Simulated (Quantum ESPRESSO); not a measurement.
# Easy axis of CrB2 with Quantum ESPRESSO

Which axis do the moments of CrB2 prefer, and by how much?

Program: Quantum ESPRESSO 7.5. Level of theory: PBE; plane waves with PseudoDojo 0.4.1 SR PBE standard potentials, then spin–orbit coupling on the fully relativistic files of the same set. Results are calculated unless marked as measured.

## Step 1: The starting structure

The structure is hexagonal, space group P6/mmm (No. 191). Conventional cell: a = 2.970 Å, b = 2.970 Å, c = 3.070 Å, α = 90.00°, β = 90.00°, γ = 120.00°. Nearest to Cr lie 12 B at 2.30 Å. B has 3 B at 1.71 Å and 6 Cr at 2.30 Å nearest. Farther neighbours are not listed.

As a file:

```cif
data_structure
_symmetry_space_group_name_H-M 'P6/mmm'
_symmetry_Int_Tables_number 191
_cell_length_a 2.9700
_cell_length_b 2.9700
_cell_length_c 3.0700
_cell_angle_alpha 90.000
_cell_angle_beta 90.000
_cell_angle_gamma 120.000
_cell_volume 23.45
loop_
_atom_site_label
_atom_site_type_symbol
_atom_site_symmetry_multiplicity
_atom_site_Wyckoff_symbol
_atom_site_fract_x
_atom_site_fract_y
_atom_site_fract_z
_atom_site_occupancy
Cr1 Cr 1 a 0.00000 0.00000 0.00000 1
B1 B 2 d 0.33333 0.66667 0.50000 1
```

The cell comes from the Crystallography Open Database.

## Step 2: Collinear run on scalar-relativistic files

pw.in reads:

```
&CONTROL
  calculation = 'scf'
  prefix = 'pwscf'
  outdir = './tmp'
  pseudo_dir = './pseudo'
  disk_io = 'low'
/
&SYSTEM
  ibrav = 0
  celldm(1) = 8
  nat = 3
  ntyp = 2
  ecutwfc = 70
  nbnd = 18
  occupations = 'smearing'
  smearing = 'fd'
  degauss = 0.00734986
  nspin = 2
  starting_magnetization(1) = 0.1786
  starting_magnetization(2) = 0
/
&ELECTRONS
  conv_thr = 6d-11
  electron_maxstep = 150
  mixing_beta = 0.3
/
ATOMIC_SPECIES
Cr     51.9961 Cr.upf
B      10.8100 B.upf
CELL_PARAMETERS alat
   0.7015608237673    0.0000000000000    0.0000000000000
  -0.3507804118837    0.6075694956730    0.0000000000000
   0.0000000000000    0.0000000000000    0.7251824003251
ATOMIC_POSITIONS crystal
Cr      0.0000000000    0.0000000000    0.0000000000
B       0.3333333333    0.6666666667    0.5000000000
B       0.6666666667    0.3333333333    0.5000000000
K_POINTS automatic
10 10 10 0 0 0
```

The run is started by

```sh
$ OMP_NUM_THREADS=1 mpirun -n 2 pw.x -nk 2 -in pw.in > pw.out
```

Log:

```text
Program PWSCF v.7.5 starts

     Message from routine setup:
     using ibrav=0 with symmetry is DISCOURAGED, use correct ibrav instead

     K-points division:     npool     =       2
     Subspace diagonalization in iterative solution of the eigenvalue problem:

     G-vector sticks info
     --------------------
     sticks:   dense  smooth     PW     G-vecs:    dense   smooth      PW
     Sum         595     595    187                12505    12505    2111

     Using Slab Decomposition

     bravais-lattice index     =            0
     lattice parameter (alat)  =       8.0000  a.u.
     unit-cell volume          =     158.2627 (a.u.)^3
     number of atoms/cell      =            3
     number of atomic types    =            2
     number of electrons       =        20.00
     number of Kohn-Sham states=           18
     kinetic-energy cutoff     =      70.0000  Ry
     charge density cutoff     =     280.0000  Ry
     scf convergence threshold =      6.0E-11
     mixing beta               =       0.3000
     number of iterations used =            8  plain     mixing
     Exchange-correlation= PBE
                           (   1   4   3   4   0   0   0)

     celldm(1)=   8.000000  celldm(2)=   0.000000  celldm(3)=   0.000000
     celldm(4)=   0.000000  celldm(5)=   0.000000  celldm(6)=   0.000000

     crystal axes: (cart. coord. in units of alat)
               a(1) = (   0.701561   0.000000   0.000000 )
               a(2) = (  -0.350780   0.607569   0.000000 )
               a(3) = (   0.000000   0.000000   0.725182 )

     reciprocal axes: (cart. coord. in units 2 pi/alat)
               b(1) = (  1.425393  0.822951 -0.000000 )
               b(2) = (  0.000000  1.645902  0.000000 )
               b(3) = (  0.000000 -0.000000  1.378963 )

     PseudoPot. # 1 for Cr read from file:
     Cr.upf
     Pseudo is Norm-conserving + core correction, Zval = 14.0
     Generated using ONCVPSP code by D. R. Hamann
     Using radial grid of 1638 points,  6 beta functions with:
                l(1) =   0
                l(2) =   0
                l(3) =   1
                l(4) =   1
                l(5) =   2
                l(6) =   2

     PseudoPot. # 2 for B  read from file:
     B.upf
     Pseudo is Norm-conserving + core correction, Zval =  3.0
     Generated using ONCVPSP code by D. R. Hamann
     Using radial grid of 1534 points,  4 beta functions with:
                l(1) =   0
                l(2) =   0
                l(3) =   1
                l(4) =   1

     atomic species   valence    mass     pseudopotential
     Cr               14.00    51.99610     Cr( 1.00)
     B                 3.00    10.81000     B ( 1.00)

     Starting magnetic structure
     atomic species   magnetization
     Cr              0.179
     B               0.000

     24 Sym. Ops., with inversion, found

   Cartesian axes

     site n.     atom                  positions (alat units)
         1        Cr     tau(   1) = (   0.0000000   0.0000000   0.0000000  )
         2        B      tau(   2) = (  -0.0000000   0.4050463   0.3625912  )
         3        B      tau(   3) = (   0.3507804   0.2025232   0.3625912  )

     number of k points=    84  Fermi-Dirac smearing, width (Ry)=  0.0073
                       cart. coord. in units 2pi/alat
        k(    1) = (   0.0000000   0.0000000   0.0000000), wk =   0.0010000
        k(    2) = (   0.0000000   0.0000000   0.1378963), wk =   0.0020000
        k(    3) = (   0.0000000   0.0000000   0.2757927), wk =   0.0020000
        k(    4) = (   0.0000000   0.0000000   0.4136890), wk =   0.0020000
        k(    5) = (   0.0000000   0.0000000   0.5515854), wk =   0.0020000
        [... 79 further k-points ...]

     Dense  grid:    12505 G-vectors     FFT dimensions: (  30,  30,  32)

     Generating pointlists ...
     new r_m :   0.2242 (alat units)  1.7940 (a.u.) for type    1
     new r_m :   0.1671 (alat units)  1.3367 (a.u.) for type    2

     Initial potential from superposition of free atoms

     starting charge      19.9981, renormalised to      20.0000
     Starting wfcs are   18 randomized atomic wfcs

     Self-consistent Calculation

     iteration #  1     ecut=    70.00 Ry     beta= 0.30
     Davidson diagonalization with overlap
     ethr =  1.00E-02,  avg # of iterations =  4.1

     total energy              =    -189.18766337 Ry
     estimated scf accuracy    <       2.38087951 Ry

     total magnetization       =     1.03 Bohr mag/cell
     absolute magnetization    =     1.10 Bohr mag/cell

     iteration #  2     ecut=    70.00 Ry     beta= 0.30
     Davidson diagonalization with overlap
     ethr =  1.00E-02,  avg # of iterations =  1.9

     total energy              =    -189.70253087 Ry
     estimated scf accuracy    <       0.79790463 Ry

     total magnetization       =     1.77 Bohr mag/cell
     absolute magnetization    =     2.08 Bohr mag/cell

     iteration #  3     ecut=    70.00 Ry     beta= 0.30
     Davidson diagonalization with overlap
     ethr =  3.99E-03,  avg # of iterations =  1.1

     total energy              =    -189.83082157 Ry
     estimated scf accuracy    <       0.02129472 Ry

     total magnetization       =     1.69 Bohr mag/cell
     absolute magnetization    =     1.83 Bohr mag/cell

     [... further iterations left out ...]

     iteration # 13     ecut=    70.00 Ry     beta= 0.30
     Davidson diagonalization with overlap
     ethr =  7.26E-10,  avg # of iterations =  2.0

     total energy              =    -189.83689857 Ry
     estimated scf accuracy    <          7.6E-09 Ry

     total magnetization       =     1.51 Bohr mag/cell
     absolute magnetization    =     1.65 Bohr mag/cell

     iteration # 14     ecut=    70.00 Ry     beta= 0.30
     Davidson diagonalization with overlap
     ethr =  3.81E-11,  avg # of iterations =  2.3

     total energy              =    -189.83689863 Ry
     estimated scf accuracy    <          6.6E-10 Ry

     total magnetization       =     1.51 Bohr mag/cell
     absolute magnetization    =     1.65 Bohr mag/cell

     iteration # 15     ecut=    70.00 Ry     beta= 0.30
     Davidson diagonalization with overlap
     ethr =  3.31E-12,  avg # of iterations =  2.3

     total energy              =    -189.83689863 Ry
     estimated scf accuracy    <          8.7E-11 Ry

     total magnetization       =     1.51 Bohr mag/cell
     absolute magnetization    =     1.65 Bohr mag/cell

     iteration # 16     ecut=    70.00 Ry     beta= 0.30
     Davidson diagonalization with overlap
     ethr =  4.36E-13,  avg # of iterations =  2.2

     Magnetic moment per site  (integrated on atomic sphere of radius R)
     atom   1 (R=0.224)  charge= 11.8006  magn=  1.4449
     atom   2 (R=0.167)  charge=  1.3374  magn= -0.0206
     atom   3 (R=0.167)  charge=  1.3374  magn= -0.0206

     End of self-consistent calculation

     Number of k-points >= 100: set verbosity='high' to print the bands.

     the Fermi energy is    16.5388 ev

!    total energy              =    -189.83689863 Ry
     estimated scf accuracy    <          2.0E-11 Ry
     smearing contrib. (-TS)   =      -0.00476791 Ry
     internal energy E=F+TS    =    -189.83213072 Ry

     The total energy is F=E-TS. E is the sum of the following terms:
     one-electron contribution =     -66.77743242 Ry
     hartree contribution      =      44.80353097 Ry
     xc contribution           =     -31.49224528 Ry
     ewald contribution        =    -136.36598398 Ry

     total magnetization       =     1.51 Bohr mag/cell
     absolute magnetization    =     1.65 Bohr mag/cell

     convergence has been achieved in  16 iterations

=------------------------------------------------------------------------------=
   JOB DONE.
=------------------------------------------------------------------------------=
```

The job ended after 34 s (2 MPI ranks of Arm Neoverse V2, shared host; peak memory 0.19 GiB).

Spin moment in the atom's sphere by atom:

| atom | spin moment in the atom's sphere (μB) |
| --- | --- |
| Cr1 | 1.44 |
| B2 | -0.02 |
| B3 | -0.02 |

This step gave:

```
smearing term TS       : 0.06487 eV
magnetization          : 1.506 μB
absolute magnetization : 1.65 μB
final state            : ferromagnetic
```

## Step 3: One pass along [001] on 13×13×13

Each pass runs in a folder of its own that holds a copy of a collinear save from that input. The collinear spin density is turned to the axis, and its potential is diagonalised once with spin–orbit coupling on fully relativistic PseudoDojo files; the sums over occupied states, with the smearing term, are then compared.

pass.in reads:

```
&CONTROL
  calculation = 'nscf'
  prefix = 'pwscf'
  outdir = './tmp'
  pseudo_dir = './pseudo_fr'
  disk_io = 'nowf'
/
&SYSTEM
  ibrav = 0
  celldm(1) = 8
  nat = 3
  ntyp = 2
  ecutwfc = 70
  nbnd = 34
  occupations = 'smearing'
  smearing = 'fd'
  degauss = 0.00734986
  noncolin = .true.
  lspinorb = .true.
  lforcet = .true.
  starting_magnetization(1) = 0.1786
  angle1(1) = 0
  angle2(1) = 0
  starting_magnetization(2) = 0
  angle1(2) = 0
  angle2(2) = 0
/
&ELECTRONS
  conv_thr = 6d-11
  electron_maxstep = 150
  mixing_beta = 0.3
  startingpot = 'file'
  startingwfc = 'random'
  diago_thr_init = 1d-09
  diago_full_acc = .true.
/
ATOMIC_SPECIES
Cr     51.9961 Cr.upf
B      10.8100 B.upf
CELL_PARAMETERS alat
   0.7015608237673    0.0000000000000    0.0000000000000
  -0.3507804118837    0.6075694956730    0.0000000000000
   0.0000000000000    0.0000000000000    0.7251824003251
ATOMIC_POSITIONS crystal
Cr      0.0000000000    0.0000000000    0.0000000000
B       0.3333333333    0.6666666667    0.5000000000
B       0.6666666667    0.3333333333    0.5000000000
K_POINTS automatic
13 13 13 0 0 0
```

The run is started by

```sh
$ OMP_NUM_THREADS=1 mpirun -n 2 pw.x -nk 2 -in pass.in > pass.out
```

Log:

```text
[banner, memory and clock lines left out]
Program PWSCF v.7.5 starts

     Fixed quantization axis for GGA:     0.000000    0.000000    1.000000
     Message from routine setup:
     using ibrav=0 with symmetry is DISCOURAGED, use correct ibrav instead

     bravais-lattice index     =            0
     lattice parameter (alat)  =       8.0000  a.u.
     unit-cell volume          =     158.2627 (a.u.)^3
     number of atoms/cell      =            3
     number of atomic types    =            2
     number of electrons       =        20.00
     number of Kohn-Sham states=           34
     kinetic-energy cutoff     =      70.0000  Ry
     charge density cutoff     =     280.0000  Ry
     Exchange-correlation= PBE
                           (   1   4   3   4   0   0   0)
     Noncollinear calculation with spin-orbit

     [... lines left out ...]
     PseudoPot. # 1 for Cr read from file:
     Cr.upf
     Pseudo is Norm-conserving + core correction, Zval = 14.0

     PseudoPot. # 2 for B  read from file:
     B.upf
     Pseudo is Norm-conserving + core correction, Zval =  3.0

     atomic species   valence    mass     pseudopotential
     Cr               14.00    51.99610     Cr( 1.00)
     B                 3.00    10.81000     B ( 1.00)

     24 Sym. Ops., with inversion, found

   Cartesian axes

     site n.     atom                  positions (alat units)
         1        Cr     tau(   1) = (   0.0000000   0.0000000   0.0000000  )
         2        B      tau(   2) = (  -0.0000000   0.4050463   0.3625912  )
         3        B      tau(   3) = (   0.3507804   0.2025232   0.3625912  )

     number of k points=   147  Fermi-Dirac smearing, width (Ry)=  0.0073

     Number of k-points >= 100: set verbosity='high' to print them.

     Dense  grid:    12505 G-vectors     FFT dimensions: (  30,  30,  32)

     Generating pointlists ...
     new r_m :   0.2242 (alat units)  1.7940 (a.u.) for type    1
     new r_m :   0.1671 (alat units)  1.3367 (a.u.) for type    2
     Message from routine read_rhog:
     some spin components not found

 -----------
Spin angles Theta, Phi (degree) =   0.0000  0.0000
 -----------

     The potential is recalculated from file :
     [... lines left out ...]
     Starting wfcs are random

     Band Structure Calculation
     Davidson diagonalization with overlap

     ethr =  1.00E-09,  avg # of iterations = 41.4

     End of band structure calculation

     Number of k-points >= 100: set verbosity='high' to print the bands.

     the Fermi energy is    16.5491 ev
     (compare with:    16.5388 eV, computed in scf)
```

The job ended after 96 s (2 MPI ranks; peak memory 0.12 GiB; 3.2 min of CPU time).

## Step 4: One pass along [100] on 13×13×13

pass.in, as its differences from that of step 3:

```diff
@@ -21,6 +21,6 @@
   starting_magnetization(1) = 0.1786
-  angle1(1) = 0
+  angle1(1) = 90
   angle2(1) = 0
   starting_magnetization(2) = 0
-  angle1(2) = 0
+  angle1(2) = 90
   angle2(2) = 0
```

Log:

```text
     [... lines left out ...]
Program PWSCF v.7.5 starts
     [... lines left out ...]
     number of atoms/cell      =            3
     [... lines left out ...]
     number of electrons       =        20.00
     number of Kohn-Sham states=           34
     kinetic-energy cutoff     =      70.0000  Ry
     charge density cutoff     =     280.0000  Ry
     [... lines left out ...]
     Noncollinear calculation with spin-orbit
     [... lines left out ...]
      8 Sym. Ops., with inversion, found
     [... lines left out ...]
     number of k points=   343  Fermi-Dirac smearing, width (Ry)=  0.0073
     [... lines left out ...]
Spin angles Theta, Phi (degree) =  90.0000  0.0000
     [... lines left out ...]
     the Fermi energy is    16.5491 ev
     (compare with:    16.5388 eV, computed in scf)
```

Wall time 3.7 min (2 MPI ranks); peak memory 0.12 GiB.

## Step 5: The smearing term

The sum of energies times occupations is what pw.x prints as eband (for fewer than 100 k points). With Fermi–Dirac smearing the quantity to compare holds −TS as well, computed here from the energies and weights in the run's XML file (meV a cell, from the first axis, mesh 13×13×13):

| axis | plain sum | −TS | free energy |
| --- | --- | --- | --- |
| [001] | 0.0000 | 0.0000 | 0.0000 |
| [100] | 0.1911 | -0.1007 | 0.0904 |

## Step 6: The axes together

A pass yields neither state nor moment: for the force theorem these columns are the collinear run's. Anisotropy, by row:

| way | mesh | axis | state | energy less the first axis' (meV a primitive cell) | largest spin moment (μB) | CPU time (s) |
| --- | --- | --- | --- | --- | --- | --- |
| force theorem | 13x13x13 | [001] | ferromagnetic | 0 | 1.445 | 192.7 |
| force theorem | 13x13x13 | [100] | ferromagnetic | 0.09042 | 1.445 | 443.4 |

## Step 7: Results

* state: ferromagnetic
* largest spin moment: 1.44 μB
* easy axis of those tried, on this mesh: not resolved
* energy along [100] less [001] (force theorem): 0.0904 meV a primitive cell, 0.62 MJ/m³

On 13×13×13, leaving out the smearing term would shift a difference by 0.10 meV, against 0.090 meV for the largest. Differences this small usually change with the mesh, so the easy axis is taken as not resolved. One mesh cannot show that the size is converged, and with itinerant moments even the sign can change with the mesh. Shape anisotropy is not included. The moments were started parallel in the primitive cell; if the crystal orders otherwise, its anisotropy is another. Energies are free energies at an electronic temperature of 1160 K, which lowers moments and differences where the moments are itinerant. The cutoff lies under the 94 Ry that these files are usually run at.

[Logs and program files are shortened in this print: banners, set-up blocks, solver, clock and traceback lines can be left out without a mark of their own.]

[Logs are printed without paths, hosts, clocks, repeated set-up lines and the standing remarks that a program may print on its own settings, such as how far it seeks lower states.]

[Hosts, paths, dates, database ids (printed as entryN), source tags and the programs' standing remarks are cut or masked in the printed files.]

[Where a cell is said to come from a database of computed structures, the database is the Materials Project.]
